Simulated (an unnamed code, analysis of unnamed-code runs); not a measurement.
# Na2MoO4 (Fd-3m): Na_i (8-fold void), q = −1

One charge state (−1) of a self-interstitial in Na2MoO4 (Fd-3m), run in a cell of 56 host atoms with 1 Na put in.

Main program and level: unnamed code; plane-wave PAW DFT, PBEsol; relaxation and single points of a defect supercell at fixed charge in a uniform background.

## (1) The structure

The cell holds 57 atoms: 17 Na, 8 Mo and 32 O. Its edges and angles: a = 9.086 Å, b = 9.086 Å, c = 9.086 Å, α = 90.0°, β = 90.0°, γ = 90.0°. It derives from Na2MoO4 (space group Fd-3m). Nearest the centre at fractional (0.000, 1.000, 0.000): Na57 at 0.00 Å, Na15 at 1.97 Å, Na12 at 1.97 Å, Na6 at 1.97 Å, Na1 at 1.97 Å, O28 at 2.16 Å, O41 at 2.16 Å, O55 at 2.16 Å. The cell carries charge −1.

Screening for the image-charge correction: ε∞ = 2.94, ε0 = 6.43, from a response run on this crystal (DFPT, PBEsol) at that run's own cell.

The cell's shortest repeat is 9.1 Å.

## (2) Relaxation, PBEsol

Each atom starts 0.05 Å or so off its site in a random direction: a symmetric start keeps its symmetry, and would miss off-centre moves and Jahn–Teller distortions. Forces are taken at the zone centre alone. The cell holds 1 electron more than the neutral one, with a uniform background that keeps it neutral on the whole.

The input, qm1.relax_smeared/input.yaml:

```yaml
crystal:
  lattice:
    - [9.08595436, 0.0, 0.0]
    - [0.0, 9.08595436, 0.0]
    - [0.0, 0.0, 9.08595436]
  atoms:
    - { symbol: Na, position: [0.125, 0.125, 0.125] }
    - { symbol: Na, position: [0.125, 0.625, 0.625] }
    - { symbol: Na, position: [0.625, 0.125, 0.625] }
    - { symbol: Na, position: [0.625, 0.625, 0.125] }
    - { symbol: Na, position: [0.125, 0.375, 0.375] }
    - { symbol: Na, position: [0.125, 0.875, 0.875] }
    - { symbol: Na, position: [0.625, 0.375, 0.875] }
    - { symbol: Na, position: [0.625, 0.875, 0.375] }
    - { symbol: Na, position: [0.375, 0.375, 0.125] }
    - { symbol: Na, position: [0.375, 0.875, 0.625] }
    - { symbol: Na, position: [0.875, 0.375, 0.625] }
    - { symbol: Na, position: [0.875, 0.875, 0.125] }
    - { symbol: Na, position: [0.375, 0.125, 0.375] }
    - { symbol: Na, position: [0.375, 0.625, 0.875] }
    - { symbol: Na, position: [0.875, 0.125, 0.875] }
    - { symbol: Na, position: [0.875, 0.625, 0.375] }
    - { symbol: Mo, position: [0.0, 0.0, 0.5] }
    - { symbol: Mo, position: [0.0, 0.5, 0.0] }
    - { symbol: Mo, position: [0.5, 0.0, 0.0] }
    - { symbol: Mo, position: [0.5, 0.5, 0.5] }
    - { symbol: Mo, position: [0.25, 0.25, 0.75] }
    - { symbol: Mo, position: [0.25, 0.75, 0.25] }
    - { symbol: Mo, position: [0.75, 0.25, 0.25] }
    - { symbol: Mo, position: [0.75, 0.75, 0.75] }
    - { symbol: O, position: [0.36275191, 0.36275191, 0.86275191] }
    - { symbol: O, position: [0.36275191, 0.86275191, 0.36275191] }
    - { symbol: O, position: [0.86275191, 0.36275191, 0.36275191] }
    - { symbol: O, position: [0.86275191, 0.86275191, 0.86275191] }
    - { symbol: O, position: [0.38724809, 0.11275191, 0.11275191] }
    - { symbol: O, position: [0.38724809, 0.61275191, 0.61275191] }
    - { symbol: O, position: [0.88724809, 0.11275191, 0.61275191] }
    - { symbol: O, position: [0.88724809, 0.61275191, 0.11275191] }
    - { symbol: O, position: [0.11275191, 0.11275191, 0.38724809] }
    - { symbol: O, position: [0.11275191, 0.61275191, 0.88724809] }
    - { symbol: O, position: [0.61275191, 0.11275191, 0.88724809] }
    - { symbol: O, position: [0.61275191, 0.61275191, 0.38724809] }
    - { symbol: O, position: [0.11275191, 0.38724809, 0.11275191] }
    - { symbol: O, position: [0.11275191, 0.88724809, 0.61275191] }
    - { symbol: O, position: [0.61275191, 0.38724809, 0.61275191] }
    - { symbol: O, position: [0.61275191, 0.88724809, 0.11275191] }
    - { symbol: O, position: [0.13724809, 0.13724809, 0.86275191] }
    - { symbol: O, position: [0.13724809, 0.63724809, 0.36275191] }
    - { symbol: O, position: [0.63724809, 0.13724809, 0.36275191] }
    - { symbol: O, position: [0.63724809, 0.63724809, 0.86275191] }
    - { symbol: O, position: [0.13724809, 0.36275191, 0.63724809] }
    - { symbol: O, position: [0.13724809, 0.86275191, 0.13724809] }
    - { symbol: O, position: [0.63724809, 0.36275191, 0.13724809] }
    - { symbol: O, position: [0.63724809, 0.86275191, 0.63724809] }
    - { symbol: O, position: [0.38724809, 0.38724809, 0.38724809] }
    - { symbol: O, position: [0.38724809, 0.88724809, 0.88724809] }
    - { symbol: O, position: [0.88724809, 0.38724809, 0.88724809] }
    - { symbol: O, position: [0.88724809, 0.88724809, 0.38724809] }
    - { symbol: O, position: [0.36275191, 0.13724809, 0.63724809] }
    - { symbol: O, position: [0.36275191, 0.63724809, 0.13724809] }
    - { symbol: O, position: [0.86275191, 0.13724809, 0.13724809] }
    - { symbol: O, position: [0.86275191, 0.63724809, 0.63724809] }
  supercell: [1, 1, 1]
  defects: [{ interstitial: { symbol: Na, position: [0.0, 1.0, 0.0] } }]
total_charge: -1
basis:
  ecutwfc: 420
  xc_grid: 2
hamiltonian:
  xc: pbesol
  pseudopotentials: { kind: paw, paw: { folder: soft_1 }, xc_functional: pbe }
kpoints:
  mp_grid: { grid: [1, 1, 1] }
scf:
  occupations: { method: fermi_dirac, width: 0.01 }
  max_iter: 100
output:
  forces: true
  charged_corrections: { epsilon: 2.94, static_epsilon: 6.43 }
relax:
  f_tol: 0.01
  max_steps: 80
  random_displacement: { amplitude: 0.05, seed: 6311 }
checkpoint:
  write: "../qm1.relax_smeared.run"
  compress: false
  write_wavefunctions: true
  write_every: 100000
```

Run with:

```sh
dft run input.yaml --threads 4 --pin off --max-ram 7536MiB --backend cpu --events-out ev --progress --plain --runs-dir out
```

Numbers of over 12 decimals in the logs are rounded to 6 here.

The log of the run:

```text
[... repeated set-up lines and file paths are left out, and long positions are rounded to six places ...]
Engine: dft, aarch64-unknown-linux-gnu
Pseudopotentials: kind: paw
Pseudopotential: Na, paw, valence charge 9, recommended cutoff 420 eV (normal), soft_1/Na.paw
Pseudopotential: Mo, paw, valence charge 14, recommended cutoff 420 eV (normal), soft_1/Mo.paw
Pseudopotential: O, paw, valence charge 6, recommended cutoff 420 eV (normal), soft_1/O.paw
Functional definition: PBEsol
  exchange = pbesol_x
  correlation = pbesol_c
Crystal: 57 atoms, lattice volume = 750.087 Å³
Basis set: ecut = 420 eV, 14771 PW (Γ), exchange–correlation on 128×128×128 points (8 copies of the dense FFT grid, shifted against one another)
Bands: 286, of which v1, the nominal top of the filled ones, is band 229 counted from 1 (228 counted from 0)
Symmetry: 1 space group operations
k-points: 1
Non-local potential: Na, projectors of the file, l = 0: 3, l = 1: 2, l = 2: 1
Non-local potential: Mo, projectors of the file, l = 0: 3, l = 1: 2, l = 2: 2, l = 3: 1
Non-local potential: O, projectors of the file, l = 0: 2, l = 1: 2, l = 2: 1
PAW form: soft (Blöchl's): semilocal exchange-correlation on the pseudo side does not see the compensation charge
PAW frozen core: Na, regenerated for the run's functional, and the local potential with it (the file was generated under x = pbe(κ = 0.804, μ = 0.219515), c = pbe(β = 0.066725))
PAW frozen core: Mo, regenerated for the run's functional, and the local potential with it (the file was generated under x = pbe(κ = 0.804, μ = 0.219515), c = pbe(β = 0.066725))
PAW frozen core: O, regenerated for the run's functional, and the local potential with it (the file was generated under x = pbe(κ = 0.804, μ = 0.219515), c = pbe(β = 0.066725))
PAW one-centre angular grid: Na, 110 points (default); XC on 64 Gauss nodes
PAW one-centre angular grid: Mo, 590 points (default); XC on 64 Gauss nodes
PAW one-centre angular grid: O, 110 points (default); XC on 64 Gauss nodes
Initial density: superposition of atomic densities (chi_scale 0.1, normalization cell, long waves kept (reshape's long-wave potential 0.39 eV rms))
Initial wavefunctions: pseudopotential atomic-orbital guess
Functional: x = pbesol(κ = 0.804, μ = 0.123457), c = pbesol(β = 0.046)
SCF iter   1: F=—  HF=-82290.741122 eV  |F-HF|=—  |Δ(HF+E_count)|=         —  Δρ=1.19e-1  dr2=2.20e2  ethr=3.10e-3  ⟨swp⟩=6.0  Hψ=1060  notcnv=0
preconditioner: auto → Resta (q_TF=auto, 2.513 Å⁻¹)  ε∞=3.9  [insulator: Δε(μ)=1.371 eV  Ē_g=12.768 eV  σ=0.010 eV  W_gap=1.00  n_scr=202 (ndim 8)  ℏωp=21.8 eV  f_vac=0.000  D(μ)=0.00/eV (n_scr^D=0)  ε∞_Penn≈3.9]
SCF iter   2: F=—  HF=-82247.154672 eV  |F-HF|=—  |Δ(HF+E_count)|=    4.36e1  Δρ=5.32e-2  dr2=5.15e1  ethr=3.10e-3  ⟨swp⟩=3.0  Hψ=560  notcnv=0  defer=52
SCF iter   3: F=—  HF=-82237.571241 eV  |F-HF|=—  |Δ(HF+E_count)|=    9.58e0  Δρ=2.61e-2  dr2=1.13e1  ethr=3.10e-3  ⟨swp⟩=5.0  Hψ=550  notcnv=0  defer=50
SCF iter   4: F=—  HF=-82236.843936 eV  |F-HF|=—  |Δ(HF+E_count)|=   7.27e-1  Δρ=2.12e-2  dr2=8.90e0  ethr=2.46e-3  ⟨swp⟩=4.0  Hψ=368  notcnv=0  defer=41
SCF iter   5: F=—  HF=-82236.664516 eV  |F-HF|=—  |Δ(HF+E_count)|=   1.79e-1  Δρ=2.27e-2  dr2=8.56e0  ethr=1.94e-3  ⟨swp⟩=2.0  Hψ=260  notcnv=0  defer=41
SCF iter   6: F=—  HF=-82236.509931 eV  |F-HF|=—  |Δ(HF+E_count)|=   1.55e-1  Δρ=1.55e-2  dr2=3.64e0  ethr=1.87e-3  ⟨swp⟩=2.0  Hψ=343  notcnv=0  defer=41
SCF iter   7: F=—  HF=-82236.397237 eV  |F-HF|=—  |Δ(HF+E_count)|=   1.13e-1  Δρ=1.20e-2  dr2=2.03e0  ethr=7.94e-4  ⟨swp⟩=2.0  Hψ=247  notcnv=0  defer=41
SCF iter   8: F=—  HF=-82236.333562 eV  |F-HF|=—  |Δ(HF+E_count)|=   6.37e-2  Δρ=6.57e-3  dr2=6.52e-1  ethr=4.44e-4  ⟨swp⟩=1.0  Hψ=245  notcnv=0  defer=41
SCF iter   9: F=—  HF=-82236.334492 eV  |F-HF|=—  |Δ(HF+E_count)|=   9.29e-4  Δρ=6.41e-3  dr2=6.26e-1  ethr=1.42e-4  ⟨swp⟩=2.0  Hψ=250  notcnv=0  defer=41
SCF iter  10: F=—  HF=-82236.324629 eV  |F-HF|=—  |Δ(HF+E_count)|=   9.86e-3  Δρ=5.16e-3  dr2=4.22e-1  ethr=1.37e-4  ⟨swp⟩=1.0  Hψ=245  notcnv=0  defer=41
SCF iter  11: F=—  HF=-82236.326623 eV  |F-HF|=—  |Δ(HF+E_count)|=   1.99e-3  Δρ=4.59e-3  dr2=3.33e-1  ethr=9.22e-5  ⟨swp⟩=1.0  Hψ=245  notcnv=0  defer=41
SCF iter  12: F=—  HF=-82236.320596 eV  |F-HF|=—  |Δ(HF+E_count)|=   6.03e-3  Δρ=2.78e-3  dr2=1.27e-1  ethr=7.27e-5  ⟨swp⟩=1.0  Hψ=245  notcnv=0  defer=41
SCF iter  13: F=—  HF=-82236.318333 eV  |F-HF|=—  |Δ(HF+E_count)|=   2.26e-3  Δρ=1.05e-3  dr2=1.63e-2  ethr=2.78e-5  ⟨swp⟩=1.0  Hψ=245  notcnv=0  defer=41
SCF iter  14: F=—  HF=-82236.318012 eV  |F-HF|=—  |Δ(HF+E_count)|=   3.21e-4  Δρ=3.61e-4  dr2=2.42e-3  ethr=3.57e-6  ⟨swp⟩=1.0  Hψ=245  notcnv=0  defer=41
SCF iter  15: F=—  HF=-82236.325669 eV  |F-HF|=—  |Δ(HF+E_count)|=   7.66e-3  Δρ=1.49e-4  dr2=1.31e-4  ethr=5.29e-7  ⟨swp⟩=1.0  Hψ=286  notcnv=0  defer=41
SCF iter  16: F=—  HF=-82236.325669 eV  |F-HF|=—  |Δ(HF+E_count)|=   6.80e-8  Δρ=1.10e-4  dr2=1.86e-4  ethr=2.85e-8  ⟨swp⟩=2.0  Hψ=246  notcnv=0  defer=41
SCF iter  17: F=—  HF=-82236.325669 eV  |F-HF|=—  |Δ(HF+E_count)|=   3.53e-7  Δρ=3.05e-5  dr2=7.09e-6  ethr=2.85e-8  ⟨swp⟩=1.0  Hψ=245  notcnv=0  defer=41
SCF iter  18: F=—  HF=-82236.325669 eV  |F-HF|=—  |Δ(HF+E_count)|=   2.83e-7  Δρ=2.52e-5  dr2=8.09e-6  ethr=5.46e-10  ⟨swp⟩=3.0  Hψ=748  notcnv=0
SCF iter  19: F=—  HF=-82236.325669 eV  |F-HF|=—  |Δ(HF+E_count)|=   1.54e-7  Δρ=2.33e-5  dr2=5.52e-6  ethr=1.55e-9  ⟨swp⟩=1.0  Hψ=245  notcnv=0  defer=41
SCF iter  20: F=-82236.325668 eV  HF=-82236.325669 eV  |F-HF|=1.07e-6  |Δ(HF+E_count)|=   1.27e-7  Δρ=8.35e-6  dr2=1.20e-6  ethr=5.46e-10  ⟨swp⟩=2.0  Hψ=704  notcnv=0
SCF 1 converged in 20 iterations: F = -82236.325668 eV  dr2 = 1.20e-6
  greatest PAW one-centre occupation: 1.001 electrons in one spin orbital (limit 2), on the Na atom at site 0 (counted from 0), in its partial waves of l = 1
relax step   1: F+E_penalty+E_count = -82236.32566785 eV  Δ(F+E_penalty+E_count) = +0.000e0 eV  max|allowed force component| = 4.111e0 eV/Å  Δτ_max = 0.0000 Å  (20 SCF iters, dr2 threshold 2.50e-6 eV, accepted)
[... the SCF cycles and remarks between the steps are left out from here to the last step ...]
relax step   2: F+E_penalty+E_count = -82238.55872504 eV  Δ(F+E_penalty+E_count) = -2.233e0 eV  max|allowed force component| = 1.343e0 eV/Å  Δτ_max = 0.1211 Å  (16 SCF iters, dr2 threshold 1.00e-4 eV, accepted)
relax step   3: F+E_penalty+E_count = -82239.60675578 eV  Δ(F+E_penalty+E_count) = -1.048e0 eV  max|allowed force component| = 4.082e-1 eV/Å  Δτ_max = 0.2000 Å  (14 SCF iters, dr2 threshold 1.00e-4 eV, accepted)
relax step   4: F+E_penalty+E_count = -82239.76120275 eV  Δ(F+E_penalty+E_count) = -1.544e-1 eV  max|allowed force component| = 3.177e-2 eV/Å  Δτ_max = 0.1189 Å  (16 SCF iters, dr2 threshold 1.54e-5 eV, accepted)
relax step   5: F+E_penalty+E_count = -82239.76185674 eV  Δ(F+E_penalty+E_count) = -6.540e-4 eV  max|allowed force component| = 1.496e-2 eV/Å  Δτ_max = 0.0134 Å  (16 SCF iters, accepted)
SCF iter   1: F=—  HF=-82239.755426 eV  |F-HF|=—  |Δ(HF+E_count)|=         —  Δρ=5.58e-4  dr2=4.03e-3  ethr=1.62e-5  ⟨swp⟩=4.0  Hψ=522  notcnv=0  defer=41
SCF iter   2: F=—  HF=-82239.755304 eV  |F-HF|=—  |Δ(HF+E_count)|=   1.22e-4  Δρ=3.90e-4  dr2=1.01e-3  ethr=8.80e-7  ⟨swp⟩=2.0  Hψ=334  notcnv=0  defer=41
SCF iter   3: F=—  HF=-82239.755307 eV  |F-HF|=—  |Δ(HF+E_count)|=   2.87e-6  Δρ=4.70e-4  dr2=2.97e-3  ethr=2.21e-7  ⟨swp⟩=2.0  Hψ=386  notcnv=0  defer=41  recentre
SCF iter   4: F=—  HF=-82239.755211 eV  |F-HF|=—  |Δ(HF+E_count)|=   9.61e-5  Δρ=1.29e-4  dr2=3.36e-4  ethr=2.21e-7  ⟨swp⟩=1.0  Hψ=245  notcnv=0  defer=41
SCF iter   5: F=—  HF=-82239.755212 eV  |F-HF|=—  |Δ(HF+E_count)|=   1.19e-6  Δρ=1.81e-4  dr2=2.11e-4  ethr=7.34e-8  ⟨swp⟩=1.0  Hψ=245  notcnv=0  defer=41
SCF iter   6: F=—  HF=-82239.755203 eV  |F-HF|=—  |Δ(HF+E_count)|=   9.26e-6  Δρ=4.23e-5  dr2=2.87e-5  ethr=4.62e-8  ⟨swp⟩=1.0  Hψ=245  notcnv=0  defer=41
SCF iter   7: F=—  HF=-82239.762065 eV  |F-HF|=—  |Δ(HF+E_count)|=   6.86e-3  Δρ=3.25e-5  dr2=1.14e-5  ethr=6.27e-9  ⟨swp⟩=2.0  Hψ=472  notcnv=0  defer=41
SCF iter   8: F=—  HF=-82239.762066 eV  |F-HF|=—  |Δ(HF+E_count)|=   6.05e-7  Δρ=1.98e-5  dr2=4.32e-6  ethr=2.48e-9  ⟨swp⟩=1.0  Hψ=245  notcnv=0  defer=41
SCF iter   9: F=—  HF=-82239.762066 eV  |F-HF|=—  |Δ(HF+E_count)|=   3.37e-7  Δρ=1.94e-5  dr2=2.50e-6  ethr=9.43e-10  ⟨swp⟩=1.0  Hψ=245  notcnv=0  defer=41
SCF iter  10: F=—  HF=-82239.762066 eV  |F-HF|=—  |Δ(HF+E_count)|=   1.27e-7  Δρ=1.18e-5  dr2=1.31e-6  ethr=5.45e-10  ⟨swp⟩=1.0  Hψ=245  notcnv=0  defer=41
SCF iter  11: F=—  HF=-82239.762066 eV  |F-HF|=—  |Δ(HF+E_count)|=   6.27e-8  Δρ=7.09e-6  dr2=6.20e-7  ethr=2.86e-10  ⟨swp⟩=1.0  Hψ=245  notcnv=0  defer=41
SCF iter  12: F=—  HF=-82239.762066 eV  |F-HF|=—  |Δ(HF+E_count)|=   3.12e-8  Δρ=3.85e-6  dr2=1.61e-7  ethr=1.35e-10  ⟨swp⟩=2.0  Hψ=246  notcnv=0  defer=41
SCF iter  13: F=-82239.762066 eV  HF=-82239.762066 eV  |F-HF|=7.59e-8  |Δ(HF+E_count)|=   8.93e-9  Δρ=2.66e-6  dr2=8.81e-8  ethr=2.18e-11  ⟨swp⟩=3.0  Hψ=720  notcnv=0
SCF 6 converged in 13 iterations: F = -82239.762066 eV  dr2 = 8.81e-8
relax step   6: F+E_penalty+E_count = -82239.76206615 eV  Δ(F+E_penalty+E_count) = -2.094e-4 eV  max|allowed force component| = 9.227e-4 eV/Å  Δτ_max = 0.0070 Å  (13 SCF iters, accepted)
NSCF: frozen V_eff on 1 k-points
the band table was solved once a step of the walk had ended and its energy, with any forces and stress, was formed, with the checks that follow a solve (1020 applications of the Hamiltonian). They found nothing against the state; [...]
SCF converged after 13 iterations
Free energy (F): -82239.762066 eV
Harris-Foulkes:  -82239.762066 eV  (|F-HF|=7.59e-8)
Internal energy: -82239.727010 eV  (E = F + TS)
E sigma→0 (E₀):  -82239.744538 eV
Entropy (-TS):   -0.035056 eV (-0.615 meV/atom)
Fermi energy:    8.836107 eV
--- Per-component energies (eV) ---
  E_band       = -5650.732241
  E_kinetic    = 10685.718100
  E_local      = -44920.834989  (includes V_loc(G=0)·N_el)
  E_nonlocal   = 7613.383002
  E_hartree    = 15368.477176
  E_xc         = -4284.213928
  E_vxc        = -5456.791013  (∫ρ·V_xc dr)
  E_paw        = -35059.664562  (= ΣΔE_a)
  E_vpaw       = -4309.194376  (= ΣTr[D̂ρ^β])
  E_aug_tail   = 0.026236  (compensation charges beyond the density's cutoff)
  E_ewald      = -31646.351452
  E_core_change = 3.733408  (= ΣΔE_core)
  E_smearing   = -0.035056  (= −TS)
  E_closure    = 0.000000  (closes the sum)
  E_deformation_potential = -14.198304  (in the stress; not in F)
  Σ components = -82239.762066   (vs F -82239.762066, Δ=0.00e0)
--- Forces (eV/Å), atoms counted from 1 ---
  atom   1  Na    -0.00056639    -0.00009577     0.00034507
  atom   2  Na     0.00000168    -0.00015355    -0.00019888
  [... 3 atoms left out ...]
  atom   6  Na     0.00037049     0.00005152    -0.00000063
  [... 5 atoms left out ...]
  atom  12  Na    -0.00004734     0.00039712    -0.00030725
  [... 2 atoms left out ...]
  atom  15  Na     0.00004761    -0.00001989     0.00037511
  [... 12 atoms left out ...]
  atom  28  O     -0.00067411    -0.00010353     0.00031218
  [... 4 atoms left out ...]
  atom  33  O     -0.00027495    -0.00025936     0.00055696
  [... 7 atoms left out ...]
  atom  41  O      0.00000917    -0.00010957    -0.00071435
  [... 4 atoms left out ...]
  atom  46  O     -0.00017193     0.00005710    -0.00000518
  [... 8 atoms left out ...]
  atom  55  O      0.00072476     0.00004852    -0.00033779
  [... 1 atom left out ...]
  atom  57  Na     0.00011511    -0.00002408    -0.00005877
  max |Σ_I F_I| component: 7.58e-5 eV/Å
--- Charged-cell corrections in eV (Makov–Payne, q = -1.000 e, ε = 6.430) ---
  F (periodic)     = -82239.762066  (uncorrected; the corrections below are reported, never added to it)
  E_corr1          = +0.349659  (monopole, q²α_M/2εL)
  F Makov-Payne    = -82239.412407  (F + E_corr1; no measured alignment; for a localised charge, not one spread in a band: unchecked)
  no potential alignment in this run, which stands beside a crystal: run the host's input off dft write-host-input, and read the two finished runs by dft place-levels (neither reads a slab, a wire or a sheet, whose cell leaves a vacuum)
--- Band table (eV) ---
  k-point 0: bands = ["-55.5962", "-55.5627", "-55.5626", "-55.5626", [... 278 left out ...] "14.2906", "14.3087", "14.3088", "14.4363"]
--- Relaxed structure (6 steps of the walk, 6 accepted, 0 SCFs on fresh bases) ---
  F+E_penalty+E_count = -82239.76206615 eV   max|allowed force component| = 9.227e-4 eV/Å
  atoms:
    - { symbol: Na, position: [0.148646, 0.148130, 0.148342] }
    - { symbol: Na, position: [0.125552, 0.620714, 0.620996] }
    [... 3 atoms left out ...]
    - { symbol: Na, position: [0.148413, 0.850930, 0.851199] }
    [... 5 atoms left out ...]
    - { symbol: Na, position: [0.851251, 0.850762, 0.148439] }
    [... 2 atoms left out ...]
    - { symbol: Na, position: [0.851262, 0.148121, 0.851037] }
    [... 12 atoms left out ...]
    - { symbol: O, position: [0.864786, 0.864413, 0.864651] }
    [... 4 atoms left out ...]
    - { symbol: O, position: [0.114846, 0.114526, 0.389263] }
    [... 7 atoms left out ...]
    - { symbol: O, position: [0.134943, 0.134657, 0.864767] }
    [... 4 atoms left out ...]
    - { symbol: O, position: [0.134945, 0.864415, 0.134916] }
    [... 8 atoms left out ...]
    - { symbol: O, position: [0.864598, 0.134682, 0.135006] }
    [... 1 atom left out ...]
    - { symbol: Na, position: [-0.000266, -0.000402, -8.644856442847391e-5] }
```

The job ended after 82 s (4 threads of Arm Neoverse N1, shared host; peak memory 0.98 GiB).

The steps of the relaxation:

```tsv
step	energy less that of the first step (eV)	largest force component (eV/Å)
1	0.0000	4.1114
2	-2.2331	1.3434
3	-3.2811	0.4082
4	-3.4355	0.0318
5	-3.4362	0.0150
6	-3.4364	0.0009
```

The atoms that moved most (Å, from the sites as typed, ahead of the random displacement, the mean shift of all atoms taken out):

```tsv
atom	dx	dy	dz	length
Na12	-0.214	-0.216	0.215	0.372
Na1	0.216	0.214	0.214	0.372
Na15	-0.214	0.214	-0.216	0.372
Na6	0.214	-0.214	-0.215	0.371
Na9	0.035	0.035	0.007	0.050
Na16	-0.007	-0.035	0.035	0.050
Na3	-0.035	0.007	-0.035	0.050
Na11	-0.007	0.035	-0.035	0.050
```

The largest force component ends at 0.0009 eV/Å, within the tolerance of 0.01 eV/Å. The energy fell by 3.44 eV, counted from the randomly displaced start.

Neighbours of Na57 at the end:

```tsv
atom	distance (Å)
O55	2.126
O28	2.127
O46	2.127
O41	2.127
Na12	2.339
Na15	2.339
Na1	2.339
Na6	2.340
```

(Part 1 of 2 ends here.)

[Logs are printed without paths, hosts, clocks, repeated set-up lines and the standing remarks that a program may print on its own settings, such as how far it seeks lower states.]

[Hosts, paths, dates, database ids (printed as entryN), source tags and the programs' standing remarks are cut or masked in the printed files.]

[A defect's name tells the site on which it was built; relaxed atoms can leave that site.]

[For some hosts the program warned that the k-mesh of the response run may be too coarse for force constants and the static dielectric constant; such warnings are not shown here.]
